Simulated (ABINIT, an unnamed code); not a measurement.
## SiC (Moissanite 3C): response to strain, field and displacements

Aim: elastic and dielectric response of SiC (Moissanite 3C).

Program: ABINIT 10.8.3. Level of theory: DFT LDA, scalar-relativistic, plane waves, PseudoDojo norm-conserving pseudopotentials. Results are calculated unless marked as measured.

**What experiment says.**

“On melting of silicon carbide under pressure” (2012, arxiv:1210.3244) quotes from earlier work for SiC, 3C polytype (zincblende) (single crystals from silicon oxide and carbon black reaction at 2800 K, annealed in air): lattice constant a (a of cubic 3C-SiC starting crystals) 4.357 Å [Starting-material characterisation; no method, uncertainty or temperature given].

For SiC, 3C (beta, cubic zinc blende) (literature average; scatter up to 0.2), “Infrared properties of SiC particles” (1999, arxiv:astro-ph/9903031) quotes earlier work: ε∞ (high-frequency dielectric constant) 6.49 [average of published experimental values; polytype label garbled in the row, 3C inferred …].

“Optical properties of silicon carbide for astrophysical applications I. New laboratory infrared reflectance spectra and optical constants” (2008, arxiv:0803.1210) reports for SiC, 3C (zinc blende), by FTIR reflectance, classical dispersion analysis (high-purity CVD 3C-SiC wafer, 292 K): infrared mode (TO at Gamma) about 797.5 cm⁻¹ [TO position from reflectance band and dispersion fit; imperfect surface polish].

This is a report of a sequence of runs, with most program output left out.

## 1. Starting point

The structure is cubic, space group F-43m (No. 216). The conventional cell has a = 4.326 Å, b = 4.326 Å, c = 4.326 Å, α = 90.00°, β = 90.00°, γ = 90.00°. Si has 4 C at 1.87 Å nearest. Nearest to C lie 4 Si at 1.87 Å. Farther neighbours are not listed.

## 2. Relaxation

The harmonic expansion starts where the forces on the atoms vanish, and stress shifts the frequencies, so cell and atoms are relaxed with tight thresholds.

The starting cell comes from a relaxation made beforehand in the unnamed code (LDA, PseudoDojo NC).

Contents of relax.abi:

```
# relaxation
ionmov 2
optcell 2
dilatmx 1.08
ntime 40
tolmxf 2.0d-06
tolvrs 1.0d-14
prtwf 0
prtden 0
chksymtnons 0

# basis, mesh and filling
ecut 37.0
ecutsm 0.5
ngkpt 10 10 10
nshiftk 4
shiftk 
    0.5 0.5 0.5
    0.5 0 0
    0 0.5 0
    0 0 0.5
istwfk *1
occopt 1
nband 4
nstep 100
diemac 9.0
prtebands 0
prtgsr 0

# cell and atoms
acell 5.780184089 5.780184089 5.780184089
rprim 
    0.0 0.7071067812 0.7071067812
    0.7071067812 0.0 0.7071067812
    0.7071067812 0.7071067812 0.0
ntypat 2
znucl 14 6
natom 2
typat 1 2
xred 
    0.0 0.0 0.0
    0.25 0.25 0.25
pp_dirpath "./pseudo"
pseudos "Si.upf, C.upf"
```

On the command line:

```sh
OMP_NUM_THREADS=1 mpirun -n 8 abinit relax.abi > relax.log
```

Little changed from the start: no atom moved by 0.005 Å and no cell edge by 0.1 %.

Numbers from this step:

```
volume per atom : 10.12 Å³
pressure        : -2.51e-7 GPa
```

## 3. Self-consistent run for the response

First-order wavefunctions inherit every error of the ground state, hence the very tight tolvrs. The mesh is shifted off Γ, since shifted meshes converge sums over the zone faster. ecutsm smooths the kinetic energy at the cutoff, which the strain response needs since the basis changes with the cell.

Contents of gs.abi:

```
# ground state
tolvrs 1.0d-16
prtden 1
prtwf 1

# basis, mesh and filling
ecut 37.0
ecutsm 0.5
ngkpt 12 12 12
nshiftk 4
shiftk 
    0.5 0.5 0.5
    0.5 0 0
    0 0.5 0
    0 0 0.5
istwfk *1
occopt 1
nband 4
nstep 100
diemac 9.0
prtebands 0
prtgsr 0

# cell and atoms
acell 5.780139793 5.780139793 5.780139793
rprim 
    0.0 0.7071067812 0.7071067812
    0.7071067812 0.0 0.7071067812
    0.7071067812 0.7071067812 0.0
ntypat 2
znucl 14 6
natom 2
typat 1 2
xred 
    0.0 0.0 0.0
    0.25 0.25 0.25
pp_dirpath "./pseudo"
pseudos "Si.upf, C.upf"
```

On the command line:

```sh
OMP_NUM_THREADS=1 mpirun -n 8 abinit gs.abi > gs.log
```

Read from the output:

```yaml
pressure: 0.004736 GPa
```

The cell stands at 0.0047 GPa, close enough for phonons.

## 4. Empty bands

Empty bands on the ground state's density check that the gap assumed so far is there in this cell.

Contents of gap.abi:

```
# empty bands on the ground state's density
iscf -2
getden_filepath "gso_DEN"
tolwfr 1.0d-12
nbdbuf 2
prtwf 0

# basis, mesh and filling
ecut 37.0
ecutsm 0.5
ngkpt 12 12 12
nshiftk 1
shiftk 0.0 0.0 0.0
istwfk *1
occopt 1
nband 8
nstep 100
diemac 9.0
prtebands 0
prtgsr 0

# cell and atoms
acell 5.780139793 5.780139793 5.780139793
rprim 
    0.0 0.7071067812 0.7071067812
    0.7071067812 0.0 0.7071067812
    0.7071067812 0.7071067812 0.0
ntypat 2
znucl 14 6
natom 2
typat 1 2
xred 
    0.0 0.0 0.0
    0.25 0.25 0.25
pp_dirpath "./pseudo"
pseudos "Si.upf, C.upf"
```

On the command line:

```sh
OMP_NUM_THREADS=1 mpirun -n 8 abinit gap.abi > gap.log
```

This step gave:

* gap on the k-mesh: 1.311 eV

In this cell the gap on the mesh is 1.3 eV, indirect (smallest direct 4.6 eV), so fixed occupations hold.

## 5. Linear response at Γ

The derivative of the wavefunctions by k comes first, since the response to a field is built on it; then the field and the displacements that symmetry doesn't supply are solved at q = 0. Strain perturbations add the elastic and piezoelectric tensors.

It reads the wavefunctions written in step 3.

Contents of dfpt_gamma.abi:

```
ndtset 2

# common to the responses
getwfk_filepath "gso_WFK"
kptopt 2
nqpt 1
qpt 0.0 0.0 0.0
asr 0
chneut 0

# d/dk
rfelfd1 2
rfdir1 1 1 1
iscf1 -3
tolwfr1 1.0d-20

# displacements, field, strain
rfphon2 1
rfatpol2 1 2
rfdir2 1 1 1
rfelfd2 3
getddk2 1
rfstrs2 3
tolvrs2 1.0d-10
prtwf2 0

# basis, mesh and filling
ecut 37.0
ecutsm 0.5
ngkpt 12 12 12
nshiftk 4
shiftk 
    0.5 0.5 0.5
    0.5 0 0
    0 0.5 0
    0 0 0.5
istwfk *1
occopt 1
nband 4
nstep 100
diemac 9.0
prtebands 0
prtgsr 0

# cell and atoms
acell 5.780139793 5.780139793 5.780139793
rprim 
    0.0 0.7071067812 0.7071067812
    0.7071067812 0.0 0.7071067812
    0.7071067812 0.7071067812 0.0
ntypat 2
znucl 14 6
natom 2
typat 1 2
xred 
    0.0 0.0 0.0
    0.25 0.25 0.25
pp_dirpath "./pseudo"
pseudos "Si.upf, C.upf"
```

On the command line:

```sh
OMP_NUM_THREADS=1 mpirun -n 8 abinit dfpt_gamma.abi > dfpt_gamma.log
```

This step gave:

- miss of the charge sum rule: 3.96e-8 e
- largest acoustic frequency at the zone centre before the sum rule: 0.42 cm⁻¹
- highest optical zone-centre mode (no LO-TO term): 798.0 cm⁻¹
- lowest optical zone-centre mode: 798.0 cm⁻¹
- mean high-frequency dielectric constant: 6.87
- largest Born charge in size (third of the trace): 2.722 e

Born charge (rows field, columns displacement), before the sum rule (e), principal values of the symmetric part by kind of site:

```csv
atom,atoms with these values,low,middle,high,mean
Si1,1,2.72,2.72,2.72,2.72
C2,1,-2.72,-2.72,-2.72,-2.72
```

In full for Si1:

```
2.72 0.00 0.00
0.00 2.72 0.00
0.00 0.00 2.72
```

High-frequency dielectric tensor:

```
6.87 0.00 0.00
0.00 6.87 0.00
0.00 0.00 6.87
```

The acoustic modes at Γ come out as far as 0.4 cm⁻¹ from zero, where they should vanish, a small numerical error; the Born charges miss their sum rule by 4.0e-8 e, which is good.

## 6. Zone-centre analysis

anaddb reads the merged derivatives, imposes the acoustic sum rule and charge neutrality, and adds the LO-TO term along chosen directions. Relaxed-ion constants follow from the clamped ones, the internal strain and the force constants.

Contents of anaddb.abi:

```
ddb_filepath "gamma_DDB"
output_file "anaddb.abo"
outdata_prefix "anaddb"
asr 1
chneut 1
enunit 2
eivec 1
nph1l 1
qph1l 0.0 0.0 0.0 1.0
dieflag 3
nph2l 3
qph2l 
    1.0 0.0 0.0 0.0
    0.0 0.0 1.0 0.0
    1.0 1.0 1.0 0.0
elaflag 3
instrflag 1
piezoflag 3
```

Contents of mrgddb.in:

```
gamma_DDB
merged
2
dfpt_gammao_DS2_DDB
gso_DDB
```

On the command line:

```sh
mrgddb < mrgddb.in > mrgddb.log
OMP_NUM_THREADS=1 anaddb anaddb.abi > anaddb.log
```

Numbers from this step:

| Property | Result |
| --- | --- |
| miss of the charge sum rule | 0 e |
| mean static dielectric constant | 10.23 |
| highest mode moved by the LO-TO term | 974.0 cm⁻¹ |

No LO-TO term; unit eigenvectors of the mass-weighted matrix, from anaddb's displacements. Modes at Γ, with each element's share of the kinetic energy:

```csv
mode,frequency (cm⁻¹),symmetry,Si %,C %
1,0.0,acoustic,70,30
2,0.0,acoustic,70,30
3,0.0,acoustic,70,30
4,798.0,T2,30,70
5,798.0,T2,30,70
6,798.0,T2,30,70
```

Displacements in mode 4 (798.0 cm⁻¹), the largest set to 1:
```
Si1  0.00  0.00  0.43
C2   0.00  0.00 -1.00
```

Trace of the oscillator strength, degenerate modes summed. Infrared lines, with heights relative to the strongest:

```csv
position (cm⁻¹),lines merged,"IR intensity, relative"
798,3,100
```

Static dielectric tensor (ions relaxed, fixed cell):

```
10.23  0.00  0.00
 0.00 10.23  0.00
 0.00  0.00 10.23
```

C, clamped ions (GPa):

```
404.3 141.2 141.2   0.0   0.0   0.0
141.2 404.3 141.2   0.0   0.0   0.0
141.2 141.2 404.3   0.0   0.0   0.0
  0.0   0.0   0.0 285.1   0.0   0.0
  0.0   0.0   0.0   0.0 285.1   0.0
  0.0   0.0   0.0   0.0   0.0 285.1
```

C, relaxed ions (GPa):

```
404.3 141.2 141.2   0.0   0.0   0.0
141.2 404.3 141.2   0.0   0.0   0.0
141.2 141.2 404.3   0.0   0.0   0.0
  0.0   0.0   0.0 254.9   0.0   0.0
  0.0   0.0   0.0   0.0 254.9   0.0
  0.0   0.0   0.0   0.0   0.0 254.9
```

Piezoelectric e, clamped ions (C/m²). Tensor:

```csv
field along,xx,yy,zz,yz,xz,xy
x,0,0,0,-0.9051,0,0
y,0,0,0,0,-0.9051,0
z,0,0,0,0,0,-0.9051
```

Piezoelectric e, relaxed ions (C/m²). Tensor:

```csv
field along,xx,yy,zz,yz,xz,xy
x,0,0,0,0.0426,0,0
y,0,0,0,0,0.0426,0
z,0,0,0,0,0,0.0426
```

The rule moves no optical mode by more than 0.1 cm⁻¹.

## 7. Sum rules set otherwise (asr 0)

Without the rule the raw error of the acoustic modes shows.

Edit anaddb.abi of step 6 so:

```diff
@@ -3,4 +3,4 @@
 outdata_prefix "anaddb"
-asr 1
-chneut 1
+asr 0
+chneut 0
 enunit 2
```

mrgddb.in is that of step 6.

Zone-centre frequencies as printed; negative means imaginary. Modes:

```csv
mode,frequency (cm⁻¹)
1,0.42
2,0.42
3,0.42
4,798
5,798
6,798
```

## 8. The same in the unnamed code

The same cell, potentials and cutoff go through another code, on another k mesh. Its k mesh is centred on Γ.

This step: DFT LDA, scalar-relativistic, plane waves, PseudoDojo norm-conserving pseudopotentials (unnamed code).

Contents of input.yaml:

```yaml
crystal:
  lattice:
    - [0.0, 2.1628404194, 2.1628404194]
    - [2.1628404194, 0.0, 2.1628404194]
    - [2.1628404194, 2.1628404194, 0.0]
  atoms:
    - { symbol: Si, position: [0.0, 0.0, 0.0] }
    - { symbol: C, position: [0.25, 0.25, 0.25] }
kpoints:
  mp_grid: { grid: [12, 12, 12] }
hamiltonian:
  xc: lda
  pseudopotentials: { kind: nc, accuracy: standard }
scf:
  occupations: { method: fixed }
output:
  eigenvalues: true
basis:
  ecutwfc: 1006.821
phonons:
  method: dfpt
  dielectric: true
  rigid_motions: translations
```

On the command line:

```sh
dft run input.yaml --threads 8 --pin off --max-ram 16384MiB --backend cpu --events-out ev --progress --plain --runs-dir out
```

Run time: 20 s. Hardware: 8 threads; peak memory 0.75 GiB; 2.4 min of CPU time.

Read from the output:

```
sum-rule residual before enforcement     : 1.00e-4 eV/Å²
miss of the charge sum rule              : 2.35e-4 e
estimated error of the dielectric tensor : 0.01930
estimated error of the Born charges      : 0.008779 e
mean high-frequency dielectric constant  : 6.870
```

Transverse modes. Lines of the infrared spectrum (strongest = 100):

```csv
position (cm⁻¹),label,"IR intensity ((D/Å)²/amu), degenerate modes summed, relative"
798,T2,100
```

## 9. The two compared: ABINIT PseudoDojo and the unnamed code, PseudoDojo

Worked out from the results:

| Item | Value |
| --- | --- |
| root-mean-square difference | 0.02 cm⁻¹ |
| largest difference | 0.02 cm⁻¹ |

Frequencies side by side, by row:

```csv
q (reciprocal lattice),mode,ABINIT PseudoDojo (cm⁻¹),"unnamed code, PseudoDojo (cm⁻¹)"
0 0 0,1,0,0
0 0 0,2,0,0
0 0 0,3,0,0
0 0 0,4,798,798
0 0 0,5,798,798
0 0 0,6,798,798
```

The two runs side by side. Further quantities:

```csv
quantity,ABINIT PseudoDojo,"unnamed code, PseudoDojo"
mean ε∞,6.87,6.869
"largest Born charge in size (e; the first before, the second after the charge sum rule)",2.722,2.722
summed IR intensity ((D/Å)²/amu),60.97,60.97
```

At the zone centre the largest difference (acoustic modes at Γ apart) is 0.003 % of the highest mode.

## 10. Finite strains in the unnamed code

Finite strains of the cell give the same constants by another road.

Edit input.yaml of step 8 so:

```diff
@@ -16,2 +16,4 @@
 output:
+  forces: true
+  stress: true
   eigenvalues: true
@@ -19,5 +21,3 @@
   ecutwfc: 1006.821
-phonons:
-  method: dfpt
-  dielectric: true
-  rigid_motions: translations
+elastic:
+  mode: relaxed_ion
```

Elapsed: 46 s, on 8 threads; peak memory 0.51 GiB; 5.8 min of CPU time.

This step gave:

```yaml
pressure: 0.003589 GPa
```

The Voigt bulk modulus by finite strains is 228.2 GPa.

## 11. The two compared

The two runs side by side. Further quantities:

```csv
quantity,ABINIT,unnamed code
C11 (GPa),404.3,403.2
C12 (GPa),141.2,140.6
C13 (GPa),141.2,140.6
C22 (GPa),404.3,403.2
C23 (GPa),141.2,140.6
C33 (GPa),404.3,403.2
C44 (GPa),254.9,254.4
C55 (GPa),254.9,254.4
C66 (GPa),254.9,254.4
```

## 12. Outcome

```json
{"space group after relaxation": "F-43m", "volume per atom": "10.1 Å³", "highest optical zone-centre mode (no LO-TO term)": "798.0 cm⁻¹", "highest mode moved by the LO-TO term": "974.0 cm⁻¹", "mean high-frequency dielectric constant": "6.87", "largest Born charge in size (third of the trace)": "2.72 e", "mean static dielectric constant": "10.2", "C11, C33, C44, C12 (relaxed ions)": "404.3, 404.3, 254.9, 141.2 GPa", "imaginary optical modes at the zone centre (no q mesh in this session)": "none", "largest difference from the unnamed code, PseudoDojo": "0.02 cm⁻¹"}
```

What this shows: SiC (Moissanite 3C) has a bulk modulus of 228.9 GPa (Voigt mean, relaxed ions). Its largest piezoelectric constant is 0.043 C/m² in size. At the LDA level the optical modes of SiC (Moissanite 3C) at the zone centre (no LO-TO term) lie at 798 cm⁻¹. Along the directions run, the highest mode that the macroscopic field moves lies at 974 cm⁻¹. Lattice motion raises the mean dielectric constant from 6.87 to 10.23. Letting the ions relax under strain lowers the stiffness by up to 30 GPa. Strain response and finite strains agree within 0.3 % of the largest constant. The Lyddane-Sachs-Teller relation holds: (ωLO/ωTO)² is 1.49 and ε₀/ε∞ is 1.49. ABINIT PseudoDojo and the unnamed code, PseudoDojo agree to 0.02 cm⁻¹ (0.003 % of the highest mode compared) on all solved modes but the acoustic ones at Γ, without the LO-TO term. These are harmonic frequencies at zero temperature: anharmonic shifts and linewidths and thermal expansion are left out. The unnamed code warns that the cutoff lies 10 % under the one recommended for these files; agreement at one cutoff is not convergence.

Calculation against experiment:

| quantity | measured | LDA PseudoDojo norm-conserving, ABINIT | LDA PseudoDojo norm-conserving |
| --- | --- | --- | --- |
| lattice constant a (Å) | 4.357 | 4.326 (-0.7 %) | - |
| ε∞ (mean of the tensor) | 6.49 | 6.87 (+5.9 %) | 6.87 (+5.8 %) |
| infrared mode, TO at Gamma (cm⁻¹) | 797.5 | 798 (+0.1 %) | 798 (+0.1 %) |

Measured values from arxiv:1210.3244 (2012), arxiv:astro-ph/9903031 (1999) and arxiv:0803.1210 (2008).

**Verdict.** The lattice constant a is off by -0.7 %: fair agreement. The ε∞ is off by +5.9 % at LDA PseudoDojo norm-conserving, ABINIT: good agreement. The infrared mode is off by +0.1 % at LDA PseudoDojo norm-conserving, ABINIT: good agreement. The grades are ours: good and fair within 0.7 and 1.5 % for the lattice constant a, 7 and 18 % for the ε∞ and 3 and 7 % for the infrared mode. Zero-point motion and thermal expansion (measured at up to 292 K) are not in the computed lattice constants and infrared mode.

[Host names and launcher messages were left out of these logs when they were recorded.]

[Logs are printed without paths, hosts, clocks, repeated set-up lines and the standing remarks that a program may print on its own settings, such as how far it seeks lower states.]

[Hosts, paths, dates, database ids (printed as entryN), source tags and the programs' standing remarks are cut or masked in the printed files.]
